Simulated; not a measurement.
# Charge state −1 of H_i (antibonding, by C) in C (Fd-3m), part 2 of 2

How does the lattice of C (Fd-3m) respond to H_i (antibonding, by C) at charge −1, and which states lie at the filling edge? The model is a cell of 128 host atoms with 1 H put in.

Plane-wave PAW DFT, PBEsol; relaxation and single points of a defect supercell at fixed charge in a uniform background.

So far: Starting point; Relaxation, PBEsol.

### Step 3. Single point

Level of this step: plane-wave PAW DFT, PBEsol; single point of a charged defect supercell on the structure relaxed with PBEsol.

The relaxed structure is kept and the sampling changed to a 2×2×2 shifted mesh. This run also reports how far each state near the gap is spread.

The sampling is now a 2×2×2 shifted mesh.

Contents of qm1.point/input.yaml:

```yaml
crystal:
  checkpoint: "../qm1.relax.run"
  host: checkpoint
total_charge: -1
basis:
  ecutwfc: 420
  xc_grid: 2
hamiltonian:
  xc: pbesol
kpoints:
  mp_grid: { grid: [2, 2, 2], shift: [0.5, 0.5, 0.5] }
scf:
  occupations: { method: fermi_dirac, width: 0.01 }
  max_iter: 60
output:
  forces: true
  eigenvalues: true
  charged_corrections:
    epsilon: 5.87
    static_epsilon: 5.87
    defect_position: [0.634029, 0.455324, 0.455324]
  eigenstates: { localisation: true }
  populations: true
  band_densities: [{ bands: [v1, v1] }, { bands: [c1, c1] }]
  write_density: true
  write_potential: true
  volumetric_format: npy
checkpoint:
  read: "../qm1.relax.run"
  write: "../qm1.point.run"
  compress: false
  write_wavefunctions: false
  write_every: 100000
```

Run with:

```
> dft run input.yaml --threads 8 --pin off --max-ram 22609MiB --backend cpu --events-out ev --progress --plain --runs-dir out
```

Numbers of over 12 decimals in the logs are rounded to 6 here.

Log:

```text
[...]
Warning: the atoms were moved onto the symmetric positions of the space group found under crystal.symmetry.tolerance 1.0e-5 (fractional; [...]
Warning: checkpoint.read: the run can stay near the saved state's solution: 4 site(s) moved relative to the saved geometry (max |Δs| = 2.897e-6 fractional); [...]
crystal.checkpoint: the structure is that of <dir>, a `relax` run, at its step 8: its result, under pbesol at a charge of -1 e; 129 atoms read, 0 with a starting moment; crystal.structure_sha256 for this input is
[...]
Crystal: 129 atoms, lattice volume = 718.125 Å³
Basis set: ecut = 420 eV, 14163 PW (Γ), exchange–correlation on 144×144×144 points (8 copies of the dense FFT grid, shifted against one another)
Bands: 386, of which v1, the nominal top of the filled ones, is band 257 counted from 1 (256 counted from 0)
Symmetry: 2 space group operations
[...]
k-points: 3 of 8 (time reversal used)
[...]
iter 1 solved again at ethr=4.95e-6 eV; its pass at ethr=3.10e-3 eV (dr2=2.55e-2 eV) is discarded
[...]
SCF iter   6: F=-31566.693348 eV  HF=-31566.693348 eV  |F-HF|=3.43e-9  |Δ(HF+E_count)|=   3.11e-8  Δρ=1.75e-6  dr2=1.63e-8  ethr=1.95e-11  ⟨swp⟩=15.0  Hψ=7543  notcnv=0
SCF 1 converged in 6 iterations: F = -31566.693348 eV  dr2 = 1.63e-8
[...]
SCF converged after 6 iterations
Free energy (F): -31566.693348 eV
[...]
Internal energy: -31566.693348 eV  (E = F + TS)
E sigma→0 (E₀):  -31566.693348 eV
Fermi energy:    16.985313 eV
[...]
--- Forces (eV/Å), atoms counted from 1 ---
  atom   1  C      0.03964664     0.02931071     0.02931071
  atom   2  C     -0.02360260    -0.03584272    -0.03584272
  [... 75 atoms left out ...]
  atom  78  C     -0.04440358    -0.09635963    -0.19628530
  [... 5 atoms left out ...]
  atom  84  C     -0.04440358    -0.19628530    -0.09635963
  atom  85  C     -0.12849578     0.26651353     0.26651353
  atom  86  C      0.04086709    -0.01377076    -0.01377076
  [... 21 atoms left out ...]
  atom 108  C     -0.10915026    -0.05179023    -0.05179023
  atom 109  C     -0.12012047     0.20147058    -0.17197058
  [... 5 atoms left out ...]
  atom 115  C     -0.12012047    -0.17197058     0.20147058
  atom 116  C      0.00122256    -0.00561592    -0.01235445
  atom 117  C      0.05522453     0.04381261     0.04381261
  [... 11 atoms left out ...]
  atom 129  H      0.19027336    -0.02901747    -0.02901747
  max |Σ_I F_I| component: 2.63e-5 eV/Å
--- Charged-cell corrections in eV (Makov–Payne, q = -1.000 e, ε = 5.870) ---
[...]
E_corr1          = +0.395600  (monopole, q²α_M/2εL)
[...]
--- Band table (eV) ---
[...]
[... further k-points left out ...]
--- Löwdin populations: 129 sites ---
  site symbol       q [e]
     0      C      3.9923
     1      C      3.9928
  [... 75 atoms left out ...]
    77      C      4.0002
  [... 5 atoms left out ...]
    83      C      4.0002
    84      C      4.0847
    85      C      3.9997
  [... 21 atoms left out ...]
   107      C      3.9999
   108      C      4.0002
  [... 5 atoms left out ...]
   114      C      4.0002
   115      C      3.9999
   116      C      3.9992
  [... 11 atoms left out ...]
   128      H      0.8780
  spilling = 0.003353 (of n_electrons = 514.000000)
--- Band densities, each state counted as filled ---
  window                                       electrons  max residual (eV)  cut levels
  bands: [v1, v1]                               2.000000             1.5e-9           0
  bands: [c1, c1]                               2.000000             1.4e-4           0
```

It took 67 s on 8 threads of Arm Neoverse V2, shared host; peak memory 4.1 GiB.

Under PBEsol at a 2×2×2 shifted mesh the largest force component on this structure is 0.27 eV/Å, so it isn't at rest in these settings.

From eigenstates.tsv, first k-point; energies on the run's zero. The participation number counts the atoms that a state is spread over, of 129; bands count from 0.

| spin | band | energy (eV) | occupation | participation | largest share on | share |
| --- | --- | --- | --- | --- | --- | --- |
| both | 251 | 12.229 | 2.00 | 127.2 | C53 | 0.01 |
| both | 252 | 12.486 | 2.00 | 71.6 | C85 | 0.06 |
| both | 253 | 12.777 | 2.00 | 122.1 | C85 | 0.02 |
| both | 254 | 13.258 | 2.00 | 127.5 | C55 | 0.01 |
| both | 255 | 13.418 | 2.00 | 78.9 | C85 | 0.05 |
| both | 256 | 15.996 | 2.00 | 8.1 | C54 | 0.30 |
| both | 257 | 17.987 | 0.00 | 121.0 | C12 | 0.01 |
| both | 258 | 18.003 | 0.00 | 123.3 | C96 | 0.01 |
| both | 259 | 18.016 | 0.00 | 119.8 | C127 | 0.01 |
| both | 260 | 18.052 | 0.00 | 121.0 | C6 | 0.01 |
| both | 261 | 18.070 | 0.00 | 118.4 | C68 | 0.01 |

Under PBEsol at the first k-point of a 2×2×2 shifted mesh, the highest filled state is spread over 8 of 129 atoms, and the lowest empty one, 1.99 eV above it, is spread over 121 of 129 atoms.

Löwdin populations of the atoms near the centre, and their excess over far atoms of the same element, which can also hold differences between inequivalent host sites (the log counts sites from 0):

| atom | distance from the centre (Å) | electrons | excess |
| --- | --- | --- | --- |
| H129 | 0.33 | 0.878 | - |
| C85 | 0.78 | 4.085 | 0.092 |
| C86 | 1.61 | 4.000 | 0.007 |
| C84 | 1.61 | 4.000 | 0.008 |
| C78 | 1.61 | 4.000 | 0.008 |
| C115 | 1.78 | 4.000 | 0.007 |
| C117 | 1.78 | 3.999 | 0.007 |
| C109 | 1.78 | 4.000 | 0.007 |

Smooth density of the highest filled band in the ac plane at fractional y = 0.455, through the centre, with atoms of C and H within 0.45 Å of it.

Values in Å⁻³, 13 rows by 16 columns, each cell a mean:
```
0.00 0.00 0.00 0.00 0.00 0.00 0.00 0.00 0.00 0.00 0.00 0.00 0.00 0.00 0.00 0.00
0.00 0.00 0.01 0.00 0.00 0.00 0.00 0.00 0.00 0.00 0.00 0.00 0.00 0.00 0.00 0.00
0.00 0.00 0.01 0.00 0.00 0.00 0.00 0.00 0.00 0.00 0.00 0.00 0.00 0.00 0.00 0.00
0.00 0.00 0.00 0.00 0.00 0.00 0.00 0.00 0.00 0.00 0.00 0.00 0.00 0.00 0.00 0.00
0.00 0.00 0.00 0.00 0.00 0.03 0.02 0.00 0.01 0.01 0.00 0.00 0.00 0.00 0.00 0.00
0.00 0.00 0.01 0.00 0.00 0.04 0.06 0.01 0.02 0.01 0.00 0.00 0.00 0.00 0.00 0.00
0.00 0.00 0.00 0.00 0.00 0.00 0.01 0.01 0.03 0.08 0.21 0.07 0.01 0.01 0.00 0.00
0.00 0.00 0.00 0.00 0.00 0.00 0.00 0.00 0.02 0.03 0.28 0.25 0.02 0.00 0.00 0.00
0.00 0.00 0.00 0.00 0.00 0.00 0.00 0.00 0.00 0.01 0.01 0.03 0.01 0.00 0.00 0.00
0.00 0.00 0.00 0.00 0.00 0.00 0.00 0.00 0.00 0.00 0.00 0.00 0.01 0.01 0.00 0.00
0.00 0.00 0.00 0.00 0.00 0.00 0.00 0.00 0.00 0.00 0.00 0.00 0.00 0.00 0.00 0.00
0.00 0.00 0.00 0.00 0.00 0.00 0.00 0.00 0.00 0.00 0.00 0.00 0.00 0.00 0.00 0.00
0.00 0.00 0.00 0.00 0.00 0.00 0.00 0.00 0.00 0.00 0.00 0.00 0.00 0.00 0.00 0.00
```
Columns run along a (10.1 Å), rows up along c (10.1 Å). Atoms in or near the plane, at fractional coordinates: C at (0.00, 0.00), C at (0.00, 0.25), C at (0.00, 0.50), C at (0.00, 0.75), C at (0.25, 0.00), C at (0.25, 0.25), C at (0.25, 0.50), C at (0.25, 0.75), C at (0.50, 0.00), C at (0.50, 0.25), C at (0.54, 0.49), C at (0.50, 0.75), C at (0.75, 0.00), C at (0.75, 0.25) and more.

Smooth density of the lowest empty band in the ac plane at fractional y = 0.455, through the centre, with atoms of C and H within 0.45 Å of it.

Values in units of 1e-3 Å⁻³, 13 rows by 16 columns, each cell a mean:
```
2.6 2.4 2.6 3.0 2.4 2.4 2.8 3.5 2.8 2.8 3.5 3.8 2.8 2.9 3.4 3.7
2.1 0.6 1.1 2.1 2.1 2.1 1.9 1.6 1.4 2.8 3.9 3.3 1.1 1.1 2.9 4.1
4.3 2.0 1.3 2.2 3.2 2.5 1.0 1.1 2.0 1.9 2.5 5.8 2.4 1.0 2.8 7.3
6.1 4.9 3.5 3.3 4.1 3.3 1.2 1.8 4.6 3.0 1.7 5.5 6.9 3.8 3.7 6.5
2.6 2.4 3.4 3.6 2.6 1.3 0.5 0.6 1.8 3.3 2.8 1.8 1.7 4.2 5.9 4.8
3.0 0.7 1.3 3.3 3.4 1.1 0.4 1.2 3.7 4.0 3.5 4.4 2.8 2.8 4.7 7.2
5.5 2.2 1.4 2.1 3.5 2.4 0.6 1.1 4.4 2.6 0.8 3.3 6.0 2.0 1.2 5.1
2.6 3.4 2.7 2.2 2.1 2.3 1.2 0.8 1.6 2.0 0.6 0.5 1.7 2.3 1.6 1.8
3.7 3.1 2.4 2.6 1.8 2.1 1.7 2.0 2.4 2.2 2.5 4.9 4.5 2.9 3.2 5.7
5.7 1.4 1.8 4.2 2.5 1.7 1.5 1.4 3.3 2.7 1.8 4.7 7.1 2.7 1.9 7.5
1.8 1.2 2.9 3.9 2.1 2.1 3.5 2.6 1.1 1.4 1.6 1.2 0.9 0.7 0.9 2.1
2.6 2.2 1.9 2.5 1.8 2.8 2.6 2.3 1.1 1.8 2.5 3.9 1.9 1.4 2.2 4.0
5.7 3.9 2.2 2.9 2.8 2.6 1.6 2.2 2.2 1.7 2.7 5.9 5.2 3.1 3.5 6.8
```
Columns run along a (10.1 Å), rows up along c (10.1 Å). Atoms in or near the plane, at fractional coordinates: C at (0.00, 0.00), C at (0.00, 0.25), C at (0.00, 0.50), C at (0.00, 0.75), C at (0.25, 0.00), C at (0.25, 0.25), C at (0.25, 0.50), C at (0.25, 0.75), C at (0.50, 0.00), C at (0.50, 0.25), C at (0.54, 0.49), C at (0.50, 0.75), C at (0.75, 0.00), C at (0.75, 0.25) and more.

Electrostatic potential energy in the ac plane at fractional y = 0.455, through the centre, with atoms of C and H within 0.45 Å of it. With pseudopotentials it is smooth inside the atoms' cores, unlike the true potential.

Ten even steps from '_' (-35 eV) to '@' (15 eV), each cell a mean:
```
==--##@@@@@@%%++--**@@@@@@%%++--**@@@@@@%%++--##@@@@@@%%
@@%%%%@@@@@@@@@@%%%%@@@@@@@@@@%%%%@@@@@@@@@@%%%%@@@@@@@@
@@@@@@@@@@@@@@@@@@@@@@@@@@@@@@@@@@@@@@@@@@@@@@@@@@@@@@@@
%%@@@@@@@@%%%%%%@@@@@@@@%%%%%%@@@@@@@@%%%%%%@@@@@@@@%%%%
::**%%@@@@%%==--**@@@@@@##==--**%%@@@@##==::**%%@@@@##==
__..##@@@@%%==__::##@@@@%%==__..##@@@@%%==__..##@@@@%%==
==--##@@@@@@%%++==##@@@@@@%%++==##@@@@@@%%++--##@@@@@@%%
@@%%%%@@@@@@@@@@%%@@@@@@@@@@@@%%%%@@@@@@@@@@%%%%@@@@@@@@
@@@@@@@@@@@@@@@@@@@@@@@@@@@@@@@@@@@@@@@@@@@@@@@@@@@@@@@@
%%@@@@@@@@%%%%%%@@@@@@@@@@@@@@@@@@@@@@%%%%%%@@@@@@@@%%%%
::**%%@@@@%%----**@@@@@@@@%%====##@@@@%%==::**%%@@@@%%==
__..##@@@@%%==__::##@@@@@@##..__::##@@%%++__..##@@@@%%==
++==##@@@@@@%%++==##@@@@@@@@**..__++++##%%++==##@@@@@@%%
@@%%%%@@@@@@@@@@%%%%@@@@@@@@@@##**##==--%%@@%%%%@@@@@@@@
@@@@@@@@@@@@@@@@@@@@@@@@@@@@@@@@@@@@%%##%%@@@@@@@@@@@@@@
%%@@@@@@@@%%%%%%@@@@@@@@%%%%%%@@@@@@@@%%%%%%@@@@@@@@%%%%
::**%%@@@@%%--::**%%@@@@##==--**@@@@@@%%==--**@@@@@@%%==
__..##@@@@%%==__..##@@@@%%==__..##@@@@%%==__..##@@@@%%==
==--**@@@@@@%%++==##@@@@@@%%++--##@@@@@@%%==--**@@@@@@%%
@@%%%%@@@@@@@@@@%%%%@@@@@@@@@@%%%%@@@@@@@@@@%%%%@@@@@@@@
@@@@@@@@@@@@@@@@@@@@@@@@@@@@@@@@@@@@@@@@@@@@@@@@@@@@@@@@
%%@@@@@@@@%%%%%%@@@@@@@@%%%%%%@@@@@@@@%%%%%%@@@@@@@@%%%%
::**%%@@@@%%----**%%@@@@##--::**%%@@@@##==::**%%@@@@##==
__..##@@@@%%==__..##@@@@%%==__..##@@@@%%==__..##@@@@%%==
```
Columns run along a (10.1 Å; values clipped at the 3rd and 97th percentile), rows up along c (10.1 Å). Atoms in or near the plane, at fractional coordinates: C at (0.00, 0.00), C at (0.00, 0.25), C at (0.00, 0.50), C at (0.00, 0.75), C at (0.25, 0.00), C at (0.25, 0.25), C at (0.25, 0.50), C at (0.25, 0.75), C at (0.50, 0.00), C at (0.50, 0.25), C at (0.54, 0.49), C at (0.50, 0.75), C at (0.75, 0.00), C at (0.75, 0.25) and more.

From the caveats of place-levels on the PBEsol run of this state at a 2×2×2 shifted mesh, each cut to its opening words:

- charge −1: it parts from the run at its places by a charge that spreads by about 2 Å along one vector (1.4 Å or more is wide), by its potential at epsilon 5.87, taken for [...]

### Step 4. Results

| Quantity | Value |
| --- | --- |
| charge | −1 |
| total moment | none, the run has no spin polarisation |
| energy gained in the first finished relaxation of this state as set up | 8.65 eV, from the start as set up |
| largest displacement from the places given at the start | 0.32 Å |
| neighbours of H129 | C 1.11, C 1.62, C 1.62, C 1.63, C 1.75, C 1.75, C 1.76 Å |
| highest filled state at the first k-point | spread over 8 of 129 atoms |
| lowest empty state at the first k-point | 1.99 eV above it, spread over 121 of 129 atoms |

**Reading.** At charge −1 the cell relaxes by 8.65 eV from its start (a figure that depends in part on that start) in its first finished relaxation; after the last one (PBEsol) atoms stand up to 0.32 Å from the places given at the start; at the first k-point the highest filled state is spread over 8 of 129 atoms and the lowest empty one lies 1.99 eV above it. place-levels (PBEsol) holds charge −1 at 0 μB, and puts (0/−1) at 3.29 eV above the valence top, with a gap of 4.02 eV. The energy fell by 8.651 eV from the randomly displaced start; against the sites as typed, H129 ends farthest off, by 0.32 Å, once the mean shift is taken out. Against a neutral run at the same places, place-levels reads the difference in charge as wide (2.00 Å where it is widest against the cell, wide from 1.42 Å); the carrier so read can be that of either run. Limits: PBEsol makes the gap too small and tends to spread out bound carriers; force components of up to 0.27 eV/Å remain in a run at the final settings.

[Logs are printed without paths, hosts, clocks, repeated set-up lines and the standing remarks that a program may print on its own settings, such as how far it seeks lower states.]

[Hosts, paths, dates, database ids (printed as entryN), source tags and the programs' standing remarks are cut or masked in the printed files.]

[A defect's name tells the site on which it was built; relaxed atoms can leave that site.]

[For some hosts the program warned that the k-mesh of the response run may be too coarse for force constants and the static dielectric constant; such warnings are not shown here.]
